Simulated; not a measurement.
# GaN (F-43m): modes against uniaxial strain along [001], part 2 of 3

Aim: how do the optical modes of GaN (F-43m) shift and split under this strain?

DFT PBE, scalar-relativistic, plane waves, PAW; PAW set soft_1.

So far. Step 3 (Tight relaxation): The forces vanish by symmetry and the pressure is 0.006 GPa, within the tolerances set. The cell now holds 11.77 Å³/atom.

**4. Zone-centre response at rest**

The modes at rest are the reference of the series, and the response to a field gives the dielectric tensor and the Born charges.

Contents of input.yaml:

```yaml
crystal:
  lattice:
    - [0.0, 2.2744141174, 2.2744141174]
    - [2.2744141174, 0.0, 2.2744141174]
    - [2.2744141174, 2.2744141174, 0.0]
  atoms:
    - { symbol: "N", position: [0.25, 0.25, 0.25] }
    - { symbol: Ga, position: [0.0, 0.0, 0.0] }
kpoints:
  mp_grid: { grid: [16, 16, 16] }
hamiltonian:
  xc: pbe
  pseudopotentials: { kind: paw, paw: { folder: soft_1 } }
scf:
  occupations: { method: fixed }
output:
  eigenvalues: true
phonons:
  method: dfpt
  dielectric: true
  rigid_motions: translations
```

Launch:

```sh
> dft run input.yaml --threads 4 --pin off --max-ram 10240MiB --backend cpu --events-out ev --progress --plain --runs-dir out
```

Numbers of over 12 decimals in the logs are rounded to 6 here.

The log of the run:

```text
[...]
Crystal: 2 atoms, lattice volume = 23.531 Å³
Basis set: ecut = 420 eV, 459 PW (Γ), exchange–correlation on 48×48×48 points (8 copies of the dense FFT grid, shifted against one another)
Bands: 13, of which v1, the nominal top of the filled ones, is band 9 counted from 1 (8 counted from 0)
Symmetry: 24 space group operations
k-points: 621 of 4096 (irreducible under 4 space group operations, time reversal used)
[...]
SCF iter   1: F=—  HF=-4168.554880 eV  |F-HF|=—  |Δ(HF+E_count)|=         —  Δρ=1.08e-1  dr2=2.40e0  ethr=3.10e-3  ⟨swp⟩=4.0  Hψ=35708  notcnv=0  defer=1070
[...]
SCF iter   9: F=-4167.913027 eV  HF=-4167.913027 eV  |F-HF|=9.09e-13  |Δ(HF+E_count)|=  2.36e-11  Δρ=5.95e-8  dr2=7.11e-13  ethr=1.00e-12  ⟨swp⟩=5.8  Hψ=39887  notcnv=0
SCF 1 converged in 9 iterations: F = -4167.913027 eV  dr2 = 7.11e-13
[...]
DFPT response loops at Γ: preconditioner auto → none (the input reference at scf.mixing.eps_inf says where Resta's filter doesn't serve); β = 0.50; Broyden in place of MSR1
── the response to a field inside a basis, on 16×16×16 k-points: an SCF that follows is theirs, and a resumed run solves both again ──
Bands: 10, of which v1, the nominal top of the filled ones, is band 9 counted from 1 (8 counted from 0)
k-points: 408 of 4096 (irreducible under 6 space group operations, time reversal used)
[...]
Eigensolver: Dense (408 Hₖ)
SCF iter   1: F=—  HF=-4167.914080 eV  |F-HF|=—  |Δ(HF+E_count)|=         —  Δρ=4.19e-4  dr2=1.15e-5  ethr=1.00e-1
[...]
SCF iter   4: F=-4167.914084 eV  HF=-4167.914084 eV  |F-HF|=4.18e-8  |Δ(HF+E_count)|=   1.36e-6  Δρ=1.97e-5  dr2=6.78e-8  ethr=1.15e-8
SCF 1 converged in 4 iterations: F = -4167.914084 eV  dr2 = 6.78e-8
[...]
SCF converged after 9 iterations
Free energy (F): -4167.913027 eV
[...]
Internal energy: -4167.913027 eV  (E = F + TS)
E sigma→0 (E₀):  -4167.913027 eV
Fermi energy:    9.223664 eV
[...]
--- Band table (eV; the first three rows and the last of 621) ---
  k-point 0: bands = [... 5 lower, -3.9484, 9.2237, 9.2237, 9.2237, 10.7650, 19.3677, 19.3677, 19.3677]
  k-point 1: bands = [... 5 lower, -3.9490, 8.6884, 9.1823, 9.1823, 11.2101, 19.1483, 19.4340, 19.4340]
  k-point 2: bands = [... 5 lower, -3.9498, 7.6900, 9.0676, 9.0676, 11.9376, 18.6594, 19.5969, 19.5969]
  k-point 620: bands = [... 5 lower, -1.9924, 3.6336, 5.6539, 5.7229, 15.3887, 17.3337, 19.2756, 20.2192]
--- Phonons (Γ-DFPT): 2 representative perturbations + reference, on 621 of 4096 k-points (Σ response iterations 6) ---
  k mesh reduced under 4 symmetry operations, with k and −k counted as one. Each operation leaves every solved perturbation unchanged. A smaller set is not considered because the run solves the response to a homogeneous field
  ASR residual: 2.725e-5 → 0.000e0 eV/Å²; symmetrization residual: 7.237e-7 eV/Å²
  ASR residual per site (eV/Å²): 1.21e-5 2.73e-5
  Γ frequencies (cm⁻¹): 0.00 0.00 0.00 515.99 515.99 515.99
  ε∞ (high-frequency dielectric tensor):
        6.144631    -0.000000    -0.000000
       -0.000000     6.144631     0.000000
       -0.000000     0.000000     6.144631
  ε⁰ (static dielectric tensor: ions relaxed, cell fixed):
       10.999777     0.000000    -0.000000
        0.000000    10.999777     0.000000
       -0.000000     0.000000    10.999777
  ε⁰ − ε∞ (ionic part):
        4.855146     0.000000    -0.000000
        0.000000     4.855146     0.000000
       -0.000000     0.000000     4.855146
  softest optical mode at Γ: 515.99 cm⁻¹; the repairs (sum rule, projections) moved no ω² at Γ by more than (0.56 cm⁻¹)²
  Born effective charges Z* (e; rows j = field, columns β = displacement):
    site 0:
        -2.68518   -0.00000    0.00000
        -0.00000   -2.68518   -0.00000
         0.00000   -0.00000   -2.68518
    site 1:
         2.68518    0.00000   -0.00000
         0.00000    2.68518    0.00000
        -0.00000    0.00000    2.68518
  Z* charge neutrality: 4.921e-5 e pre-enforcement
  solved inside a basis spanned on kpoints, on 16×16×16 k-points, its susceptibility summed on 20×20×20: ε∞ is read to err by 1.6e-2, Z* by 1.3e-2 e (field_mesh: kpoints solves on kpoints); Z* is corrected for what the basis lacks
  optical modes at Γ without the LO–TO term, one row a degenerate level:
      ω (cm⁻¹)  modes    IR ((D/Å)²/amu)
        515.99      3            42.7850
  optical modes at Γ + LO–TO along q̂ = [1.0000, 0.0000, 0.0000]:
      ω (cm⁻¹)  modes    IR ((D/Å)²/amu)
        515.99      2            28.5233
        690.38      1            14.2617
  optical modes at Γ + LO–TO along q̂ = [0.0000, 1.0000, 0.0000]:
      ω (cm⁻¹)  modes    IR ((D/Å)²/amu)
        515.99      2            28.5233
        690.38      1            14.2617
  optical modes at Γ + LO–TO along q̂ = [0.0000, 0.0000, 1.0000]:
      ω (cm⁻¹)  modes    IR ((D/Å)²/amu)
        515.99      2            28.5233
        690.38      1            14.2617
```

Wall time 28 s (4 threads of Intel Xeon Platinum 8375C at 2.90GHz (Ice Lake), shared host); peak memory 1.1 GiB; 1.7 min of CPU time.

Numbers from this step:

```
sum-rule residual before enforcement                    : 2.73e-5 eV/Å²
miss of the charge sum rule                             : 4.92e-5 e
estimated error of the dielectric tensor                : 0.01615
estimated error of the Born charges                     : 0.01347 e
point group                                             : -43m
highest optical mode at the zone centre (no LO-TO term) : 516.0 cm⁻¹
lowest optical zone-centre mode                         : 516.0 cm⁻¹
mean high-frequency dielectric constant                 : 6.145
largest Born charge (third of the trace)                : -2.685 e
mean static dielectric constant                         : 11.00
top of the zone-centre spectrum with the field          : 690.4 cm⁻¹
```

Without the LO-TO term. Patterns of degenerate modes are one choice out of their space. The modes at Γ (shares of kinetic energy by element, %):

| mode | frequency (cm⁻¹) | symmetry | N % | Ga % |
| --- | --- | --- | --- | --- |
| 1 | 0.0 | acoustic | 17 | 83 |
| 2 | 0.0 | acoustic | 17 | 83 |
| 3 | 0.0 | acoustic | 17 | 83 |
| 4 | 516.0 | T2 | 83 | 17 |
| 5 | 516.0 | T2 | 83 | 17 |
| 6 | 516.0 | T2 | 83 | 17 |

Displacements in mode 4 (516.0 cm⁻¹), the largest set to 1:
```
N1   0.00 -0.91  1.00
Ga2  0.00  0.18 -0.20
```

Optical modes at the zone centre, without and with the macroscopic field of the longitudinal modes; each column is sorted by frequency, so a row need not hold one and the same mode. Modes with and without the field, by row:

| rank among optical modes | no field (cm⁻¹) | q along (1, 0, 0) (cm⁻¹) |
| --- | --- | --- |
| 1 | 516 | 516 |
| 2 | 516 | 516 |
| 3 | 516 | 690.4 |

Born charge (rows field, columns displacement) (e), principal values of the symmetric part by kind of site:

| atom | atoms with these values | low | middle | high | mean |
| --- | --- | --- | --- | --- | --- |
| N1 | 1 | -2.69 | -2.69 | -2.69 | -2.69 |
| Ga2 | 1 | 2.69 | 2.69 | 2.69 | 2.69 |

In full for Ga2:

```
2.69 0.00 0.00
0.00 2.69 0.00
0.00 0.00 2.69
```

High-frequency dielectric tensor:

```
6.14 0.00 0.00
0.00 6.14 0.00
0.00 0.00 6.14
```

Static dielectric tensor (ions relaxed, fixed cell):

```
11.00  0.00  0.00
 0.00 11.00  0.00
 0.00  0.00 11.00
```

Transverse modes. Lines of the infrared spectrum (strongest = 100):

| position (cm⁻¹) | label | relative intensity |
| --- | --- | --- |
| 516 | T2 | 100 |

Before it was imposed, the acoustic sum rule was missed by 2.7e-5 eV/Å² and the charge sum rule by 4.9e-5 e. Small misses are needed for a sound result but don't prove that mesh and cutoff are converged. The lowest optical mode is real, 516 cm⁻¹.

**5. A member of the series: uniaxial strain of +4 % along [001]**

The cell takes a uniaxial strain of +4 % along [001]. The strained length and the angles are held, while the rest of the cell and the atoms relax.

input.yaml, the sections that differ from step 4:

```yaml
crystal:
  lattice:
    - [0.0, 2.2522501573, 2.3653906822]
    - [2.2522501573, 0.0, 2.3653906822]
    - [2.2522501573, 2.2522501573, 0.0]
  atoms:
    - { symbol: "N", position: [0.25, 0.25, 0.25] }
    - { symbol: Ga, position: [0.0, 0.0, 0.0] }
  conventional_axes: [[-1, 1, 1], [1, -1, 1], [1, 1, -1]]
output:
  forces: true
  stress: true
  eigenvalues: true
relax:
  adjacent_minimum: "off"
  f_tol: 0.001
  max_steps: 60
  cell: { stress_tol: 0.01, fix: [c, angles] }
# kpoints, hamiltonian, scf: as in step 4
# phonons: removed
```

The log of the run:

```text
[...]
Crystal: 2 atoms, lattice volume = 23.998 Å³
Basis set: ecut = 420 eV, 475 PW (Γ), exchange–correlation on 48×48×48 points (8 copies of the dense FFT grid, shifted against one another)
Bands: 13, of which v1, the nominal top of the filled ones, is band 9 counted from 1 (8 counted from 0)
Symmetry: 8 space group operations
[...]
k-points: 349 of 4096 (time reversal used)
[...]
k-point 348: bands = [... 5 lower, -2.6217, 2.7109, 6.7306, 6.7306, 12.5998, 15.9505, 20.0217, 22.7254]
--- Relaxed structure (4 steps of the walk, 4 accepted, 2 SCFs on fresh bases) ---
[...]
cell:  # Å, volume = 23.8506 Å³
    - [0, 2.245347, 2.3653906822]
    - [2.245347, 0, 2.3653906822]
    - [2.245347, 2.245347, 0]
  atoms:
    - { symbol: N, position: [0.25, 0.25, 0.250000] }
    - { symbol: Ga, position: [0, 0, 0] }
[key lines of the parts left out:]
SCF converged after 5 iterations
Free energy (F): -4167.892905 eV
Fermi energy:    9.113001 eV
P = ⅓ Tr σ = -2.3950 GPa (-23.950 kbar)
```

Wall time 16 s (4 threads); peak memory 0.52 GiB.

Relaxation path:

| step | energy less that of the first step (eV) | largest force component (eV/Å) | pressure (GPa) | volume (Å³) |
| --- | --- | --- | --- | --- |
| 1 | 0.0000 | 0.0000 | -3.35 | 24.00 |
| 2 | -0.0006 | 0.0000 | -2.74 | 23.90 |
| 3 | -0.0008 | 0.0000 | -2.39 | 23.85 |
| 4* | -0.0005 | 0.0000 | -2.41 | 23.85 |
| 5 | -0.0005 | 0.0000 | -2.39 | 23.85 |
| 6* | -0.0005 | 0.0000 | -2.40 | 23.85 |

Relaxation steps marked * repeat the geometry before them on a plane-wave basis chosen anew for their cell, so energy and pressure can jump there.

Forces are held to the 8 operations that the run works with; a distortion that breaks them can't arise in this run.

| conventional cell, symmetrised | before | after | change |
| --- | --- | --- | --- |
| a (Å) | 3.185 | 3.175 | -0.3 % |
| b (Å) | 3.185 | 3.175 | -0.3 % |
| c (Å) | 4.731 | 4.731 | +0.0 % |
| volume (Å³/atom) | 12.00 | 11.93 | -0.6 % |

The relaxed structure:

```cif
data_structure
_symmetry_space_group_name_H-M 'P 1'
_symmetry_Int_Tables_number 1
_cell_length_a 3.2614
_cell_length_b 3.2614
_cell_length_c 3.1754
_cell_angle_alpha 60.868
_cell_angle_beta 60.868
_cell_angle_gamma 58.263
_cell_volume 23.85
loop_
_atom_site_label
_atom_site_type_symbol
_atom_site_fract_x
_atom_site_fract_y
_atom_site_fract_z
_atom_site_occupancy
N1 N 0.25000 0.25000 0.25000 1
Ga2 Ga 0.00000 0.00000 0.00000 1
```

This step gave:

| Item | Value |
| --- | --- |
| pressure | -2.395 GPa |
| gap on the k-mesh | 1.358 eV |
| volume per atom | 11.93 Å³ |

The forces vanish by symmetry.

**6. Zone-centre modes of the member: uniaxial strain of +4 % along [001]**

The zone-centre modes follow for uniaxial strain of +4 % along [001], with the response to a field.

input.yaml, the sections that differ from step 5:

```yaml
crystal:
  lattice:
    - [0.0, 2.2453467681, 2.3653906822]
    - [2.2453467681, 0.0, 2.3653906822]
    - [2.2453467681, 2.2453467681, 0.0]
  atoms:
    - { symbol: "N", position: [0.25, 0.25, 0.25] }
    - { symbol: Ga, position: [0.0, 0.0, 0.0] }
output:
  eigenvalues: true
phonons:
  method: dfpt
  dielectric: true
  rigid_motions: translations
# kpoints, hamiltonian, scf: as in step 5
# relax: removed
```

The log of the run:

```text
[...]
Crystal: 2 atoms, lattice volume = 23.851 Å³
Basis set: ecut = 420 eV, 475 PW (Γ), exchange–correlation on 48×48×48 points (8 copies of the dense FFT grid, shifted against one another)
Bands: 13, of which v1, the nominal top of the filled ones, is band 9 counted from 1 (8 counted from 0)
Symmetry: 8 space group operations
k-points: 2052 of 4096 (irreducible under 1 space group operation, time reversal used)
[...]
SCF iter   1: F=—  HF=-4168.515989 eV  |F-HF|=—  |Δ(HF+E_count)|=         —  Δρ=1.06e-1  dr2=2.35e0  ethr=3.10e-3  ⟨swp⟩=4.0  Hψ=118014  notcnv=0  defer=3601
[...]
SCF iter   9: F=-4167.892905 eV  HF=-4167.892905 eV  |F-HF|=1.82e-12  |Δ(HF+E_count)|=  2.73e-12  Δρ=5.76e-8  dr2=4.69e-13  ethr=1.00e-12  ⟨swp⟩=6.0  Hψ=134366  notcnv=0
SCF 1 converged in 9 iterations: F = -4167.892905 eV  dr2 = 4.69e-13
[...]
NSCF: frozen V_eff on 3 k-points
[...]
Bands: 10, of which v1, the nominal top of the filled ones, is band 9 counted from 1 (8 counted from 0)
k-points: 1088 of 4096 (irreducible under 2 space group operations, time reversal used)
[...]
Eigensolver: Dense (1088 Hₖ)
SCF iter   1: F=—  HF=-4167.894195 eV  |F-HF|=—  |Δ(HF+E_count)|=         —  Δρ=4.10e-4  dr2=1.13e-5  ethr=1.00e-1
[...]
SCF iter   4: F=-4167.894199 eV  HF=-4167.894199 eV  |F-HF|=4.36e-8  |Δ(HF+E_count)|=   1.36e-6  Δρ=1.98e-5  dr2=6.98e-8  ethr=1.20e-8
SCF 1 converged in 4 iterations: F = -4167.894199 eV  dr2 = 6.98e-8
[...]
WARN: field response: ε∞ stands inside a basis, on 16×16×16 points; the force constants stand on the 16×16×16 k-mesh, whose period is 13.81 times the interband length at k = (0.0000, 0.0000, 0.0000), direct gap 1.358 eV, under 14: take them and everything formed from them as unconverged, and compare with a denser kpoints.mp_grid
SCF converged after 9 iterations
Free energy (F): -4167.892905 eV
[...]
Internal energy: -4167.892905 eV  (E = F + TS)
E sigma→0 (E₀):  -4167.892905 eV
Fermi energy:    9.113001 eV
[...]
--- Band table (eV; the first three rows and the last of 2052) ---
  k-point 0: bands = [... 5 lower, -4.1557, 8.8531, 9.1130, 9.1130, 10.4705, 19.0556, 19.0556, 19.1955]
  k-point 1: bands = [... 5 lower, -4.1555, 8.4564, 8.9186, 9.0770, 10.9296, 18.8316, 19.1312, 19.2461]
  k-point 2: bands = [... 5 lower, -4.1541, 7.4816, 8.7741, 8.9776, 11.6606, 18.3235, 19.3276, 19.3707]
  k-point 2051: bands = [... 5 lower, -2.8848, 2.2658, 7.9153, 8.3074, 13.3176, 17.5468, 18.9059, 19.5571]
[...]
k mesh reduced under 1 symmetry operation, with k and −k counted as one. Each operation leaves every solved perturbation unchanged. A smaller set is not considered because the run solves the response to a homogeneous field
  ASR residual: 3.424e-5 → 0.000e0 eV/Å²; symmetrization residual: 1.862e-6 eV/Å²
  ASR residual per site (eV/Å²): 3.28e-5 3.42e-5
  Γ frequencies (cm⁻¹): 0.00 0.00 0.00 499.68 499.68 511.48
  ε∞ (high-frequency dielectric tensor):
        6.260970    -0.000000    -0.000000
       -0.000000     6.260970    -0.000000
       -0.000000    -0.000000     6.341550
  ε⁰ (static dielectric tensor: ions relaxed, cell fixed):
       11.280901    -0.000000    -0.000000
       -0.000000    11.280901     0.000000
       -0.000000     0.000000    11.537586
  ε⁰ − ε∞ (ionic part):
        5.019931    -0.000000     0.000000
       -0.000000     5.019931     0.000000
        0.000000     0.000000     5.196036
[...]
Born effective charges Z* (e; rows j = field, columns β = displacement):
    site 0:
        -2.66194    0.00000   -0.00000
         0.00000   -2.66194    0.00000
        -0.00000    0.00000   -2.77219
    site 1:
         2.66194   -0.00000    0.00000
        -0.00000    2.66194   -0.00000
         0.00000   -0.00000    2.77219
  Z* charge neutrality: 1.192e-3 e pre-enforcement
[...]
optical modes at Γ without the LO–TO term, one row a degenerate level:
      ω (cm⁻¹)  modes    IR ((D/Å)²/amu)
        499.68      2            28.0317
        511.48      1            15.2008
  optical modes at Γ + LO–TO along q̂ = [1.0000, 0.0000, 0.0000]:
      ω (cm⁻¹)  modes    IR ((D/Å)²/amu)
        499.68      1            14.0158
        511.48      1            15.2008
        670.72      1            14.0158
  optical modes at Γ + LO–TO along q̂ = [0.0000, 1.0000, 0.0000]:
      ω (cm⁻¹)  modes    IR ((D/Å)²/amu)
        499.68      1            14.0158
        511.48      1            15.2008
        670.72      1            14.0158
  optical modes at Γ + LO–TO along q̂ = [0.0000, 0.0000, 1.0000]:
      ω (cm⁻¹)  modes    IR ((D/Å)²/amu)
        499.68      2            28.0317
        689.90      1            15.2008
```

Run time: 1.7 min. Hardware: 4 threads; peak memory 2.8 GiB; 6.3 min of CPU time.

This step gave:

```yaml
sum_rule_residual_before_enforcement: 3.42e-5 eV/Å²
miss_of_the_charge_sum_rule: 0.001192 e
estimated_error_of_the_dielectric_tensor: 0.01735
estimated_error_of_the_born_charges: 0.01460 e
point_group: -42m
highest_optical_mode_at_the_zone_centre_no_lo_to_term: 511.5 cm⁻¹
lowest_optical_zone_centre_mode: 499.7 cm⁻¹
mean_high_frequency_dielectric_constant: 6.288
largest_born_charge_third_of_the_trace: -2.699 e
mean_static_dielectric_constant: 11.37
top_of_the_zone_centre_spectrum_with_the_field: 689.9 cm⁻¹
```

Without the LO-TO term. Patterns of degenerate modes are one choice out of their space. The modes at Γ (shares of kinetic energy by element, %):

| mode | frequency (cm⁻¹) | symmetry | N % | Ga % |
| --- | --- | --- | --- | --- |
| 1 | 0.0 | acoustic | 17 | 83 |
| 2 | 0.0 | acoustic | 17 | 83 |
| 3 | 0.0 | acoustic | 17 | 83 |
| 4 | 499.7 | E | 83 | 17 |
| 5 | 499.7 | E | 83 | 17 |
| 6 | 511.5 | B2 | 83 | 17 |

Transverse modes. Infrared lines, with heights relative to the strongest:

| position (cm⁻¹) | label | relative intensity |
| --- | --- | --- |
| 500 | E | 100 |
| 512 | B2 | 54 |

Without the LO-TO term the lowest optical mode is real, 500 cm⁻¹, and the highest lies at 511.5 cm⁻¹.

The log warns of the k mesh: “the force constants stand on the 16×16×16 k-mesh, whose period is 13.81 times the interband length at k = (0.0000, 0.0000, 0.0000), direct gap 1.358 eV, under 14: take them and everything formed from them as unconverged”. So the frequencies of this run count as unconverged too.

(Continued in part 3 of 3.)

[Logs are printed without paths, hosts, clocks, repeated set-up lines and the standing remarks that a program may print on its own settings, such as how far it seeks lower states.]

[Hosts, paths, dates, database ids (printed as entryN), source tags and the programs' standing remarks are cut or masked in the printed files.]
